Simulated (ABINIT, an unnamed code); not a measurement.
# Quasiparticle gap of MgF2 (Sellaite) in ABINIT

Wanted: ground state, empty states, screening and self-energy for MgF2 (Sellaite).

Program: ABINIT 10.8.3. Level of theory: PBE and many-body steps on it, plane waves. Results are calculated unless marked as measured.

## (1) Set-up

It takes space group P4_2/mnm (No. 136, tetragonal). Conventional cell: a = 4.625 Å, b = 4.625 Å, c = 3.052 Å, α = 90.00°, β = 90.00°, γ = 90.00°. Nearest to Mg lie 6 F at 1.98 to 2.00 Å. Nearest to F lie 3 Mg at 1.98 to 2.00 Å. Farther neighbours and most contacts between anions are not listed.

Coordinates:

```cif
data_structure
_symmetry_space_group_name_H-M 'P4_2/mnm'
_symmetry_Int_Tables_number 136
_cell_length_a 4.6250
_cell_length_b 4.6250
_cell_length_c 3.0520
_cell_angle_alpha 90.000
_cell_angle_beta 90.000
_cell_angle_gamma 90.000
_cell_volume 65.28
loop_
_atom_site_label
_atom_site_type_symbol
_atom_site_symmetry_multiplicity
_atom_site_Wyckoff_symbol
_atom_site_fract_x
_atom_site_fract_y
_atom_site_fract_z
_atom_site_occupancy
Mg1 Mg 2 a 0.00000 0.00000 0.00000 1
F1 F 4 f 0.30300 0.30300 0.00000 1
```

The cell and positions come from the Crystallography Open Database and are kept as given unless a step says otherwise.

## (2) Ground state

This step: ABINIT 10.8.3; DFT, PBE, plane waves, norm-conserving pseudopotentials.

The ground-state density comes first.

File run.abi:

```
acell 3*1.0 Angstrom
rprim 
  4.625000000000 0.000000000000 0.000000000000
  0.000000000000 4.625000000000 0.000000000000
  0.000000000000 0.000000000000 3.052000000000
ntypat 2
znucl 12 9
natom 6
typat 1 1 2 2 2 2
xred 
  0.000000000000 0.000000000000 0.000000000000
  0.500000000000 0.500000000000 0.500000000000
  0.303000000000 0.303000000000 0.000000000000
  0.197000000000 0.803000000000 0.500000000000
  0.697000000000 0.697000000000 0.000000000000
  0.803000000000 0.197000000000 0.500000000000
pp_dirpath "pseudos"
pseudos "Mg.upf, F.upf"
ecut 38
ngkpt 4 4 6
nshiftk 1
shiftk 0 0 0
kptopt 1
chksymbreak 0
nband 31
occopt 1
tolvrs 1e-10
nstep 60
prtwf 0
optforces 0
optstress 0
indata_prefix "in"
outdata_prefix "out"
tmpdata_prefix "tmp"
```

On the command line:

```sh
OMP_NUM_THREADS=1 mpirun -n 4 abinit run.abi > log
```

Numbers of over 12 decimals in the logs are rounded to 6 here.

Output:

```text
.Version 10.8.3 of ABINIT. v10.8.2 released Aug 2026.

 Symmetries : space group P4_2/m n m (#136); Bravais tP (primitive tetrag.)
================================================================================
 Values of the parameters that define the memory need of the present run
     intxc =       0    ionmov =       0      iscf =       7    lmnmax =       5
     lnmax =       5     mgfft =      50  mpssoang =       3    mqgrid =    3001
     natom =       6  nloc_mem =       1    nspden =       1   nspinor =       1
    nsppol =       1      nsym =      16    n1xccc =    2501    ntypat =       2
    occopt =       1   xclevel =       2
-    mband =          31        mffmem =           1         mkmem =           6
       mpw =        4972          nfft =       90000          nkpt =          24
================================================================================
  Rough estimation (10% accuracy) of disk space for files :
================================================================================

--------------------------------------------------------------------------------
------------- Echo of variables that govern the present computation ------------
--------------------------------------------------------------------------------
 -outvars: echo values of preprocessed input variables --------
            acell      1.8897261259E+00  1.8897261259E+00  1.8897261259E+00 Bohr

      chksymbreak           0
             ecut      3.80000000E+01 Hartree
-          fftalg         312

              ixc     -101130
              kpt      0.00000000E+00  0.00000000E+00  0.00000000E+00
                       2.50000000E-01  0.00000000E+00  0.00000000E+00
                       5.00000000E-01  0.00000000E+00  0.00000000E+00
                       2.50000000E-01  2.50000000E-01  0.00000000E+00
                       5.00000000E-01  2.50000000E-01  0.00000000E+00
                       5.00000000E-01  5.00000000E-01  0.00000000E+00
                       0.00000000E+00  0.00000000E+00  1.66666667E-01
                       2.50000000E-01  0.00000000E+00  1.66666667E-01
                       5.00000000E-01  0.00000000E+00  1.66666667E-01
   [... 13 further rows ...]
                       5.00000000E-01  2.50000000E-01  5.00000000E-01
                       5.00000000E-01  5.00000000E-01  5.00000000E-01
         kptrlatt        4    0    0      0    4    0      0    0    6
          kptrlen      3.46046648E+01
P           mkmem           6
            natom           6
            nband          31
            ngfft          50      50      36
             nkpt          24
            nstep          60
             nsym          16
           ntypat           2
              occ      2.000000  2.000000  2.000000  2.000000  2.000000  2.000000
                       2.000000  2.000000  2.000000  2.000000  2.000000  2.000000
                       2.000000  2.000000  2.000000  2.000000  2.000000  2.000000
                       2.000000  2.000000  2.000000  2.000000  2.000000  2.000000
                       0.000000  0.000000  0.000000  0.000000  0.000000  0.000000
                       0.000000
        optforces           0
        optstress           0
            prtwf           0
            rprim      4.6250000000E+00  0.0000000000E+00  0.0000000000E+00
[...]
spgroup         136

           tolvrs      1.00000000E-10

             xred      0.0000000000E+00  0.0000000000E+00  0.0000000000E+00
[...]
znucl       12.00000    9.00000

================================================================================

 chkinp: Checking input parameters for consistency.

================================================================================
== DATASET  1 ==================================================================
-   mpi_nproc: 4, omp_nthreads: 1 (-1 if OMP is not activated)

--- !DatasetInfo
iteration_state: {dtset: 1, }
dimensions: {natom: 6, nkpt: 24, mband: 31, nsppol: 1, nspinor: 1, nspden: 1, mpw: 4972, }
cutoff_energies: {ecut:  38.0, pawecutdg:  -1.0, }
electrons: {nelect:   4.80000000E+01, charge:   0.00000000E+00, occopt:   1.00000000E+00, tsmear:   1.00000000E-02, }

 Real(R)+Recip(G) space primitive vectors, cartesian coordinates (Bohr,Bohr^-1):
 R(1)=  8.7399833  0.0000000  0.0000000  G(1)=  0.1144167  0.0000000  0.0000000
 R(2)=  0.0000000  8.7399833  0.0000000  G(2)=  0.0000000  0.1144167  0.0000000
 R(3)=  0.0000000  0.0000000  5.7674441  G(3)=  0.0000000  0.0000000  0.1733870
 Unit cell volume ucvol=  4.4055954E+02 bohr^3
 Angles (23,13,12)=  9.00000000E+01  9.00000000E+01  9.00000000E+01 degrees

 getcut: wavevector=  0.0000  0.0000  0.0000  ngfft=  50  50  36
         ecut(hartree)=     38.000   => boxcut(ratio)=   2.06159

--- Pseudopotential description ------------------------------------------------
- Mg Generated using ONCVPSP code by D. R. Hamann
- 12.00000  10.00000  171031                  znucl, zion, pspdat
12 -101130 1 -1 1510                          pspcod,pspxc,lmax,lloc,mmax
     nproj     2     2     0
  pspatm : epsatm=    9.22893308
         --- l  ekb(1:nproj) -->
[...]
pspatm: atomic psp has been read  and splines computed

- F Generated using ONCVPSP code by D. R. Hamann
-  9.00000   7.00000  171031                  znucl, zion, pspdat
12 -101130 2 -1 832                           pspcod,pspxc,lmax,lloc,mmax
     nproj     2     2     1
  pspatm : epsatm=    4.87625608
         --- l  ekb(1:nproj) -->
[...]
2   -2.441503
 pspatm: atomic psp has been read  and splines computed

   1.82221874E+03                                ecore*ucvol(ha*bohr**3)
--------------------------------------------------------------------------------

_setup2: Arith. and geom. avg. npw (full set) are    4929.677    4929.657

================================================================================

--- !BeginCycle
iteration_state: {dtset: 1, }
solver: {iscf: 7, nstep: 60, nline: 4, wfoptalg: 0, }
tolerances: {tolvrs: 1.00E-10, }

     iter   Etot(hartree)      deltaE(h)  residm     vres2
 ETOT  1  -217.60160532008    -2.176E+02 1.137E-01 4.162E+02
 ETOT  2  -217.70383413591    -1.022E-01 1.231E-02 3.175E+02
 ETOT  3  -217.84570715021    -1.419E-01 9.310E-03 5.430E+00
 ETOT  4  -217.84778718078    -2.080E-03 8.908E-04 5.796E-02
 ETOT  5  -217.84779632424    -9.143E-06 4.975E-04 6.472E-03
 ETOT  6  -217.84779712932    -8.051E-07 8.009E-04 2.284E-04
 ETOT  7  -217.84779715915    -2.983E-08 2.271E-04 1.622E-05
 ETOT  8  -217.84779716270    -3.550E-09 3.112E-04 4.313E-07
 ETOT  9  -217.84779716271    -8.185E-12 7.034E-05 2.722E-09
 ETOT 10  -217.84779716271    -4.604E-12 8.884E-05 1.912E-10
 ETOT 11  -217.84779716272    -1.131E-11 1.872E-05 3.868E-12

 At SCF step   11       vres2   =  3.87E-12 < tolvrs=  1.00E-10 =>converged.

--- !ResultsGS
iteration_state: {dtset: 1, }
comment   : Summary of ground state results
lattice_vectors:
- [  8.7399833,   0.0000000,   0.0000000, ]
- [  0.0000000,   8.7399833,   0.0000000, ]
- [  0.0000000,   0.0000000,   5.7674441, ]
lattice_lengths: [   8.73998,    8.73998,    5.76744, ]
lattice_angles: [ 90.000,  90.000,  90.000, ] # degrees, (23, 13, 12)
lattice_volume:   4.4055954E+02
convergence: {deltae: -1.131E-11, res2:  3.868E-12, residm:  1.872E-05, diffor:  0.000E+00, }
etotal    :  -2.17847797E+02
entropy   :   0.00000000E+00
fermie    :   2.49386953E-03
cartesian_stress_tensor: null
pressure_GPa: null
xred      :
- [  0.0000E+00,   0.0000E+00,   0.0000E+00, Mg]
- [  5.0000E-01,   5.0000E-01,   5.0000E-01, Mg]
- [  3.0300E-01,   3.0300E-01,   0.0000E+00,  F]
- [  1.9700E-01,   8.0300E-01,   5.0000E-01,  F]
- [  6.9700E-01,   6.9700E-01,   0.0000E+00,  F]
- [  8.0300E-01,   1.9700E-01,   5.0000E-01,  F]
cartesian_forces: null
force_length_stats: {min: null, max: null, mean: null, }

 Integrated electronic density in atomic spheres:
 ------------------------------------------------
 Atom  Sphere_radius  Integrated_density
[...]
================================================================================

 ----iterations are completed or convergence reached----

 Mean square residual over all n,k,spin=   52.885E-09; max=  18.720E-06
 reduced coordinates (array xred) for    6 atoms
[...]
0.500000000000      0.500000000000      0.500000000000
       0.303000000000      0.303000000000      0.000000000000
       0.197000000000      0.803000000000      0.500000000000
       0.697000000000      0.697000000000      0.000000000000
       0.803000000000      0.197000000000      0.500000000000
 rms dE/dt=  0.0000E+00; max dE/dt=  0.0000E+00; dE/dt below (all hartree)
    1       0.000000000000      0.000000000000      0.000000000000
    2       0.000000000000      0.000000000000      0.000000000000
    3       0.000000000000      0.000000000000      0.000000000000
    4       0.000000000000      0.000000000000      0.000000000000
    5       0.000000000000      0.000000000000      0.000000000000
    6       0.000000000000      0.000000000000      0.000000000000

 cartesian coordinates (angstrom) at end:
    1      0.000000     0.000000     0.000000
    2      2.312500     2.312500     1.526000
    3      1.401375     1.401375     0.000000
    4      0.911125     3.713875     1.526000
    5      3.223625     3.223625     0.000000
    6      3.713875     0.911125     1.526000
 length scales=  1.889726125908  1.889726125908  1.889726125908 bohr
              =  1.000000000000  1.000000000000  1.000000000000 angstroms
 prteigrs : about to open file out_EIG
 Fermi (or HOMO) energy (hartree) =   0.00249   Average Vxc (hartree)=  -0.36469
 Eigenvalues (hartree) for nkpt=  24  k points:
 kpt#   1, nband= 31, wtk=  0.01042, kpt=  0.0000  0.0000  0.0000 (reduced coord)
  -2.60284   -2.60280   -1.38260   -1.38260   -1.38153   -1.38153   -1.38141   -1.38130
  -0.75687   -0.72649   -0.72649   -0.72411   -0.14666   -0.08852   -0.07403   -0.07403
  -0.06725   -0.06618   -0.04252   -0.04252   -0.02461   -0.00954   -0.00954    0.00249
   0.26531    0.45470    0.45470    0.51035    0.53508    0.58463    0.59402
 prteigrs : prtvol=0 or 1, do not print more k-points.

--- !EnergyTerms
iteration_state     : {dtset: 1, }
comment             : Components of total free energy in Hartree
kinetic             :  1.33332188904278E+02
hartree             :  7.02615906876554E+01
xc                  : -3.83111410593228E+01
Ewald energy        : -1.24931702858674E+02
psp_core            :  4.13614641667689E+00
local_psp           : -2.15603532179920E+02
non_local_psp       : -4.67313470734192E+01
total_energy        : -2.17847797162725E+02
total_energy_eV     : -5.92794055143103E+03
band_energy         : -3.42784362080354E+01

== END DATASET(S) ==============================================================
================================================================================

 -outvars: echo values of variables after computation  --------
           etotal     -2.1784779716E+02
            nband          31
             nkpt          24
          spgroup         136
 [... the other variables as echoed above ...]

 Calculation completed.
```

Elapsed: 38 s, on 4 MPI ranks of Arm Neoverse V1, shared host; peak memory 0.35 GiB.

This step gave:

```yaml
total_energy: -5927.9406 eV
gap: 7.152 eV
k_of_the_valence_top: 0, 0, 0
k_of_the_conduction_bottom: 0, 0, 0
least_direct_gap: 7.152 eV
```

The gap is direct, at Γ.

(Continued in part 2 of 3.)

[Paths, hosts, dates, memory and timing lines, banners, echoed tables and standing remarks are left out of the program output.]

[Logs are printed without paths, hosts, clocks, repeated set-up lines and the standing remarks that a program may print on its own settings, such as how far it seeks lower states.]

[Runs of the session that timed out or met a known fault of the program may be left out.]

[Hosts, paths, dates, database ids (printed as entryN), source tags and the programs' standing remarks are cut or masked in the printed files.]

[G0W0 gaps are taken among the corrected bands and points alone; a level outside them can change the order at an edge.]

[Where the unnamed code stands beside ABINIT at settings called matched, ABINIT's density can come from a denser mesh and the files from another edition; pairs whose starting gaps differed by over 0.03 eV were left out, so agreement reads better than it is.]
